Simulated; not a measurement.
# GeAs (P-1): G0W0 under other settings

A base run on GeAs (P-1), then changed inputs.

Method: G0W0 on LDA, plane waves, PAW.

## (1) Set-up

The cell holds 12 atoms: 6 Ge and 6 As. Cell: a = 3.810 Å, b = 7.669 Å, c = 9.322 Å, α = 81.7°, β = 90.0°, γ = 75.6°.

The structure was relaxed with LDA. The runs that relaxed it are not among those shown. The default PAW set here is soft_2. Its files were made with PBE.

## (2) The base run: 4×4×2 mesh, 408 empty bands, screening to 78 eV, plasmon pole

G0W0 replaces the xc potential by the self-energy, built once from these orbitals. Only a window of levels is corrected, while the sums run over the empty bands that the input names.

Contents of input.yaml:

```yaml
crystal:
  lattice:
    - [3.809960537, 0.001389526, -0.0012181437]
    - [1.9021475307, 7.4185883367, -0.3943153868]
    - [0.0023216536, 1.8711395419, 9.1323759766]
  atoms:
    - { symbol: Ge, position: [0.2510184794, 0.4978583377, 0.2149353356] }
    - { symbol: Ge, position: [0.7489815206, 0.5021416623, 0.7850646644] }
    - { symbol: Ge, position: [0.3758913918, 0.2482705518, 0.0734264158] }
    - { symbol: Ge, position: [0.6241086082, 0.7517294482, 0.9265735842] }
    - { symbol: Ge, position: [0.9307196347, 0.1385984007, 0.4108530784] }
    - { symbol: Ge, position: [0.0692803653, 0.8614015993, 0.5891469216] }
    - { symbol: As, position: [0.6460427981, 0.7077281778, 0.191331586] }
    - { symbol: As, position: [0.3539572019, 0.2922718222, 0.808668414] }
    - { symbol: As, position: [0.972992444, 0.0541104297, 0.1624129269] }
    - { symbol: As, position: [0.027007556, 0.9458895703, 0.8375870731] }
    - { symbol: As, position: [0.3346671312, 0.3307145391, 0.460748272] }
    - { symbol: As, position: [0.6653328688, 0.6692854609, 0.539251728] }
kpoints:
  mp_grid: { grid: [4, 4, 2] }
hamiltonian:
  xc: lda
scf:
  occupations: { method: fixed }
gw:
  n_empty_bands: 408
  ecut_chi: 78
  qp_bands: [v4, c4]
  qp_kpoints: band_edges
  screening: { model: godby_needs }
```

Command:

```console
dft run input.yaml --threads 3 --pin off --max-ram 92160MiB --backend cuda --events-out ev --progress --plain --runs-dir out --devices 1 --max-vram 13GiB
```

Numbers of over 12 decimals in the logs are rounded to 6 here.

The program printed:

```text
GPUs: using 1 of 1 available (devices: 1).
Engine: dft, x86_64-unknown-linux-gnu
Pseudopotentials: kind: paw
Pseudopotential: Ge, paw, valence charge 14, recommended cutoff 420 eV (normal), Ge.paw
Pseudopotential: As, paw, valence charge 15, recommended cutoff 420 eV (normal), As.paw
Functional definition: SPW92
  exchange = slater_x
  correlation = pw_c
device memory: the entry about to start is reckoned to put 4.7 GiB on a device that reports 50.4 GiB free (of which the cap on the GPU budget leaves the run 13.0 GiB)
GPU FFT provider: cuFFT
GPU libraries: cuBLAS 13.8.2, cuFFT 12.4.0, cuSOLVER 12.3.4
Crystal: 12 atoms, lattice volume = 260.905 Å³
Basis set: ecut = 420 eV, 5125 PW (Γ)
Bands: 105, of which v1, the nominal top of the filled ones, is band 87 counted from 1 (86 counted from 0)
Symmetry: 2 space group operations
Space group: P-1 (ITA 2), of the structure as read, at distance tolerance 6.4e-5 Å
k-points: 20 of 32
Non-local potential: Ge, projectors of the file, l = 0: 2, l = 1: 2, l = 2: 3, l = 3: 1
Non-local potential: As, projectors of the file, l = 0: 2, l = 1: 2, l = 2: 3, l = 3: 1
PAW form: soft (Blöchl's): semilocal exchange-correlation on the pseudo side does not see the compensation charge
PAW frozen core: Ge, regenerated for the run's functional, and the local potential with it (the file was generated under x = pbe(κ = 0.804, μ = 0.219515), c = pbe(β = 0.066725))
PAW frozen core: As, regenerated for the run's functional, and the local potential with it (the file was generated under x = pbe(κ = 0.804, μ = 0.219515), c = pbe(β = 0.066725))
PAW one-centre angular grid: Ge, 590 points (default); XC on 64 Gauss nodes
PAW one-centre angular grid: As, 590 points (default); XC on 64 Gauss nodes
Initial density: superposition of atomic densities (neutral atoms: chi_scale 0, normalization atom), corrected by the library's trained network
Initial wavefunctions: pseudopotential atomic-orbital guess
GPU buffer pool allocated for 93312 grid points (all kernels)
GPU transforms: local potential and band sums: pruned to the plane-wave sphere, on 25×54×64
Functional: x = slater, c = lda
SCF iter   1: F=—  HF=-53936.522370 eV  |F-HF|=—  |Δ(HF+E_count)|=         —  Δρ=5.01e-3  dr2=3.82e-2  ethr=1.77e-3  ⟨swp⟩=5.0  Hψ=6326  notcnv=0  defer=311
preconditioner: auto → Resta (q_TF=auto, 2.550 Å⁻¹)  ε∞=4.3  [insulator: Δε(μ)=0.171 eV  Ē_g=9.318 eV  n_scr=68 (ndim 8)  ℏωp=16.9 eV  f_vac=0.034  ε∞_Penn≈4.3]
SCF iter   2: F=—  HF=-53936.504718 eV  |F-HF|=—  |Δ(HF+E_count)|=   1.77e-2  Δρ=2.83e-3  dr2=1.20e-2  ethr=2.20e-5  ⟨swp⟩=2.0  Hψ=2460  notcnv=0  defer=320
SCF iter   3: F=—  HF=-53936.500976 eV  |F-HF|=—  |Δ(HF+E_count)|=   3.74e-3  Δρ=4.12e-4  dr2=5.31e-4  ethr=6.87e-6  ⟨swp⟩=2.0  Hψ=3057  notcnv=0  defer=320
[...]
E_kinetic    = 1295.236841
  E_local      = -25043.732634  (includes V_loc(G=0)·N_el)
  E_nonlocal   = -1463.684492
  E_hartree    = 12138.266617
  E_xc         = -928.065222
  E_vxc        = -871.919463  (∫ρ·V_xc dr)
  E_paw        = -22165.886034  (= ΣΔE_a)
  E_vpaw       = -533.332472  (= ΣTr[D̂ρ^β])
  E_aug_tail   = 0.001700  (compensation charges beyond the density's cutoff)
  E_ewald      = -17792.538776
  E_core_change = 23.901338  (= ΣΔE_core)
  E_smearing   = -0.000000  (= −TS)
  E_closure    = 0.000000  (closes the sum)
  Σ components = -53936.500662   (vs F -53936.500662, Δ=0.00e0)
--- Band table (eV; the first three rows and the last of 20) ---
  k-point 0: bands = [... 83 lower, 7.6685, 7.8104, 8.0327, 8.3569, 10.1351, 10.6788, 11.1445, 11.5138, ... 14 higher]
  k-point 1: bands = [... 83 lower, 7.9786, 8.0580, 8.3207, 8.4075, 10.1097, 10.2814, 10.3700, 10.9090, ... 14 higher]
  k-point 2: bands = [... 83 lower, 8.1206, 8.2481, 8.2702, 8.8515, 10.0813, 10.3814, 10.4486, 11.1171, ... 14 higher]
  k-point 19: bands = [... 83 lower, 7.1752, 7.7623, 8.3150, 8.3371, 9.7695, 10.0793, 10.1101, 11.0919, ... 14 higher]
--- G₀W₀: ω_p = 30.3243 eV, 32 q-points, 408 empty bands' worth ---
  eigenvalues of the whole cell's RPA ε∞ on this k-mesh (on a slab, of 1 + 4πα/V) = 24.2497, 24.7074, 231.1233; static W/v taken at q = 0 is 0.020826
  GN-PPA: 2570872/5299195 pairs with Re ω̃² < 0 across q-mesh
  gw.qp_kpoints: band_edges: 13 of 20 stored k-points solved, in 1 pass; an edge of the gap read off the rows below is read off those points alone
    valence top: of the k-points left out ik 7 came nearest to being solved in a further pass, in band 86 (counted from 1, as in the quasiparticle table): it holds the edge there only if its correction is more favourable than any solved in that band by at least 0.874 eV; those differ by 0.427 eV
    conduction bottom: of the k-points left out ik 7 came nearest to being solved in a further pass, in band 88 (counted from 1, as in the quasiparticle table): it holds the edge there only if its correction is more favourable than any solved in that band by at least 0.309 eV; those differ by 0.270 eV
    ik  band        ε_KS         Σx   Σc(E_QP)       V_xc       Z   E_QP_lin       E_QP  E_QP is
     1    84      7.9786   -16.3563     1.4691   -14.8684  0.7830     7.9598     7.9598  root
     1    85      8.0580   -15.3700     1.1705   -14.1847  0.7844     8.0432     8.0432  root
     1    86      8.3207   -16.3447     1.2992   -15.0492  0.7849     8.3245     8.3245  root
     1    87      8.4075   -15.5306     0.7916   -14.8216  0.7867     8.4900     8.4901  root
     1    88     10.1097    -9.1601    -3.6029   -13.1379  0.7932    10.4854    10.4846  root
     1    89     10.2814    -9.2961    -3.5954   -13.2677  0.7924    10.6584    10.6575  root
     1    90     10.3700    -9.4537    -3.7096   -13.5893  0.7936    10.7972    10.7961  root
     1    91     10.9090    -9.2525    -3.9479   -13.6371  0.7907    11.3468    11.3456  root
[...]
19    88      9.7695    -9.8092    -3.4261   -13.6730  0.7945    10.2082    10.2072  root
    19    89     10.0793   -10.4169    -3.4297   -14.3488  0.7907    10.5828    10.5815  root
    19    90     10.1101    -9.6244    -3.4918   -13.5158  0.7934    10.5106    10.5097  root
    19    91     11.0919    -8.2135    -3.9559   -12.4516  0.7940    11.3745    11.3741  root
[key lines of the parts left out:]
SCF converged after 7 iterations
Free energy (F): -53936.500662 eV
Fermi energy:    9.355550 eV
```

Elapsed: 2.1 min, on 1 × NVIDIA H100 80GB HBM3 (shared by 6 runs) with 3 threads of AMD EPYC 7R13 (Zen 3), shared host; peak memory 3.1 GiB.

In the SCF lines HF is the Harris–Foulkes energy and dr2 the Hartree energy of the density residual, in eV; the loop may stop once dr2 is under the threshold and the program's other checks hold. Hψ counts applications of the Hamiltonian.

Numbers from this step:

```yaml
bands_summed: 495
plasmon_pole_fit_frequency: 30.32 eV
rpa_eps_infinity_on_this_mesh_eigenvalues: 24.25, 24.71, 231.1
plane_waves_in_the_screening_matrix: 419
q_points_in_the_mesh: 32
g0w0_gap_on_the_mesh: 0.4409 eV
k_of_the_valence_top: 0, -0.5, -0.5
k_of_the_conduction_bottom: 0, -0.5, -0.5
starting_gap_on_the_mesh: 0.1653 eV
z_at_the_valence_top: 0.7891
z_at_the_conduction_bottom: 0.7932
least_direct_g0w0_gap_on_the_computed_points: 0.4409 eV
```

The gap on the mesh goes from 0.17 eV to 0.44 eV, a correction of +0.28 eV. Between the two edge states, bare exchange in place of the xc potential would open the gap by 3.27 eV, and correlation takes back 2.99 eV.

## (3) Variant: plasmon pole at a typed frequency

input.yaml, as its differences from that of step 2:

```diff
@@ -25,4 +25,4 @@
 gw:
-  n_empty_bands: 408
-  ecut_chi: 78
+  n_empty_bands: 592
+  ecut_chi: 100
   qp_bands: [v4, c4]
@@ -30 +30,2 @@
   screening: { model: godby_needs }
+  plasmon_pole_fit_frequency: 40
```

The program printed:

```text
GPUs: using 1 of 1 available (devices: 1).
[...]
GPU FFT provider: cuFFT
GPU libraries: cuBLAS 13.8.2, cuFFT 12.4.0, cuSOLVER 12.3.4
Crystal: 12 atoms, lattice volume = 260.905 Å³
Basis set: ecut = 420 eV, 5125 PW (Γ)
Bands: 105, of which v1, the nominal top of the filled ones, is band 87 counted from 1 (86 counted from 0)
Symmetry: 2 space group operations
[...]
k-points: 20 of 32
[...]
GPU buffer pool allocated for 93312 grid points (all kernels)
[...]
SCF iter   1: F=—  HF=-53936.522370 eV  |F-HF|=—  |Δ(HF+E_count)|=         —  Δρ=5.01e-3  dr2=3.82e-2  ethr=1.77e-3  ⟨swp⟩=5.0  Hψ=6326  notcnv=0  defer=311
[...]
SCF iter   7: F=-53936.500662 eV  HF=-53936.500662 eV  |F-HF|=5.15e-8  |Δ(HF+E_count)|=   2.64e-7  Δρ=5.24e-6  dr2=9.64e-8  ethr=5.75e-11  ⟨swp⟩=8.1  Hψ=9072  notcnv=0
SCF 1 converged in 7 iterations: F = -53936.500662 eV  dr2 = 9.64e-8
[...]
NSCF: frozen V_eff on 20 k-points
[...]
G₀W₀ screening: q 1/20
[... further progress lines ...]
[...]
SCF converged after 7 iterations
Free energy (F): -53936.500662 eV
[...]
Internal energy: -53936.500662 eV  (E = F + TS)
E sigma→0 (E₀):  -53936.500662 eV
Fermi energy:    9.355550 eV
[...]
--- Band table (eV; the first three rows and the last of 20) ---
  k-point 0: bands = [... 83 lower, 7.6685, 7.8104, 8.0327, 8.3569, 10.1351, 10.6788, 11.1445, 11.5138, ... 14 higher]
  k-point 1: bands = [... 83 lower, 7.9786, 8.0580, 8.3207, 8.4075, 10.1097, 10.2814, 10.3700, 10.9090, ... 14 higher]
  k-point 2: bands = [... 83 lower, 8.1206, 8.2481, 8.2702, 8.8515, 10.0813, 10.3814, 10.4486, 11.1171, ... 14 higher]
  k-point 19: bands = [... 83 lower, 7.1752, 7.7623, 8.3150, 8.3371, 9.7695, 10.0793, 10.1101, 11.0919, ... 14 higher]
--- G₀W₀: ω_p = 40.0000 eV, 32 q-points, 592 empty bands' worth ---
[...]
GN-PPA: 4660350/11245651 pairs with Re ω̃² < 0 across q-mesh
[...]
1    84      7.9786   -16.3563     1.2966   -14.8684  0.7891     7.7871     7.7873  root
     1    85      8.0580   -15.3700     1.0062   -14.1847  0.7907     7.8788     7.8790  root
     1    86      8.3207   -16.3447     1.1248   -15.0492  0.7908     8.1499     8.1501  root
     1    87      8.4075   -15.5306     0.6217   -14.8216  0.7929     8.3201     8.3201  root
     1    88     10.1097    -9.1601    -3.7316   -13.1379  0.7991    10.3562    10.3559  root
     1    89     10.2814    -9.2961    -3.7300   -13.2677  0.7984    10.5232    10.5228  root
     1    90     10.3700    -9.4537    -3.8421   -13.5893  0.7993    10.6641    10.6636  root
     1    91     10.9090    -9.2525    -4.0829   -13.6371  0.7970    11.2111    11.2106  root
[...]
19    88      9.7695    -9.8092    -3.5603   -13.6730  0.8001    10.0734    10.0730  root
    19    89     10.0793   -10.4169    -3.5769   -14.3488  0.7965    10.4349    10.4343  root
    19    90     10.1101    -9.6244    -3.6253   -13.5158  0.7991    10.3766    10.3763  root
    19    91     11.0919    -8.2135    -4.0723   -12.4516  0.7998    11.2578    11.2576  root
```

The job ended after 3.3 min (1 × NVIDIA H100 80GB HBM3 (shared by 6 runs) with 3 threads; peak memory 4.4 GiB; 7.1 min of CPU time).

The G0W0 gap on the mesh is 0.463 eV.

Against the base:

| setting | base | variant |
| --- | --- | --- |
| empty bands | 408 | 592 |
| screening cutoff (eV) | 78 | 100 |
| plasmon pole fit frequency | - | 40 |

| quantity | variant | base |
| --- | --- | --- |
| starting gap on the mesh | 0.165 | 0.165 |
| G0W0 gap on the mesh | 0.463 | 0.441 |
| least direct G0W0 gap on the computed points | 0.463 | 0.441 |
| Z at the valence top | 0.795 | 0.789 |
| Z at the conduction bottom | 0.798 | 0.793 |

## (4) Summary of results

```yaml
base: 0.44 eV, 2.1 min
plasmon_pole_at_a_typed_frequency: 0.46 eV, 3.3 min
```

**Reading.** Plasmon pole at a typed frequency: the gap moves by +0.02 eV. The variant differs from the base in empty bands, screening cutoff and plasmon pole fit frequency together, so the change can't be laid to one of them. All runs here use a coarse mesh and modest cutoffs; they test settings and are not final values. The 4×4×2 mesh is coarse for this cell (its supercell is 15 Å along the shortest edge). The RPA ε∞ on it, from the LDA start, is 24.25, 24.71 and 231.12; such meshes misread the long-range screening, most where the gap is narrow. On this mesh the RPA ε∞ passes 90, more than nearly any semiconductor shows; a coarse mesh does this where one point with a narrow direct gap carries much weight. The screening is then too strong, and the G0W0 gap should not be taken as the material's. The many-body steps are scalar-relativistic: spin-orbit coupling is not in them.

[Paths, hosts, dates, memory and timing lines, banners, echoed tables and standing remarks are left out of the program output.]

[Logs are printed without paths, hosts, clocks, repeated set-up lines and the standing remarks that a program may print on its own settings, such as how far it seeks lower states.]

[Runs of the session that timed out or met a known fault of the program may be left out.]

[Cells called generated may have been cut or substituted from an entry of the Crystallography Open Database or the Materials Project.]

[Hosts, paths, dates, database ids (printed as entryN), source tags and the programs' standing remarks are cut or masked in the printed files.]
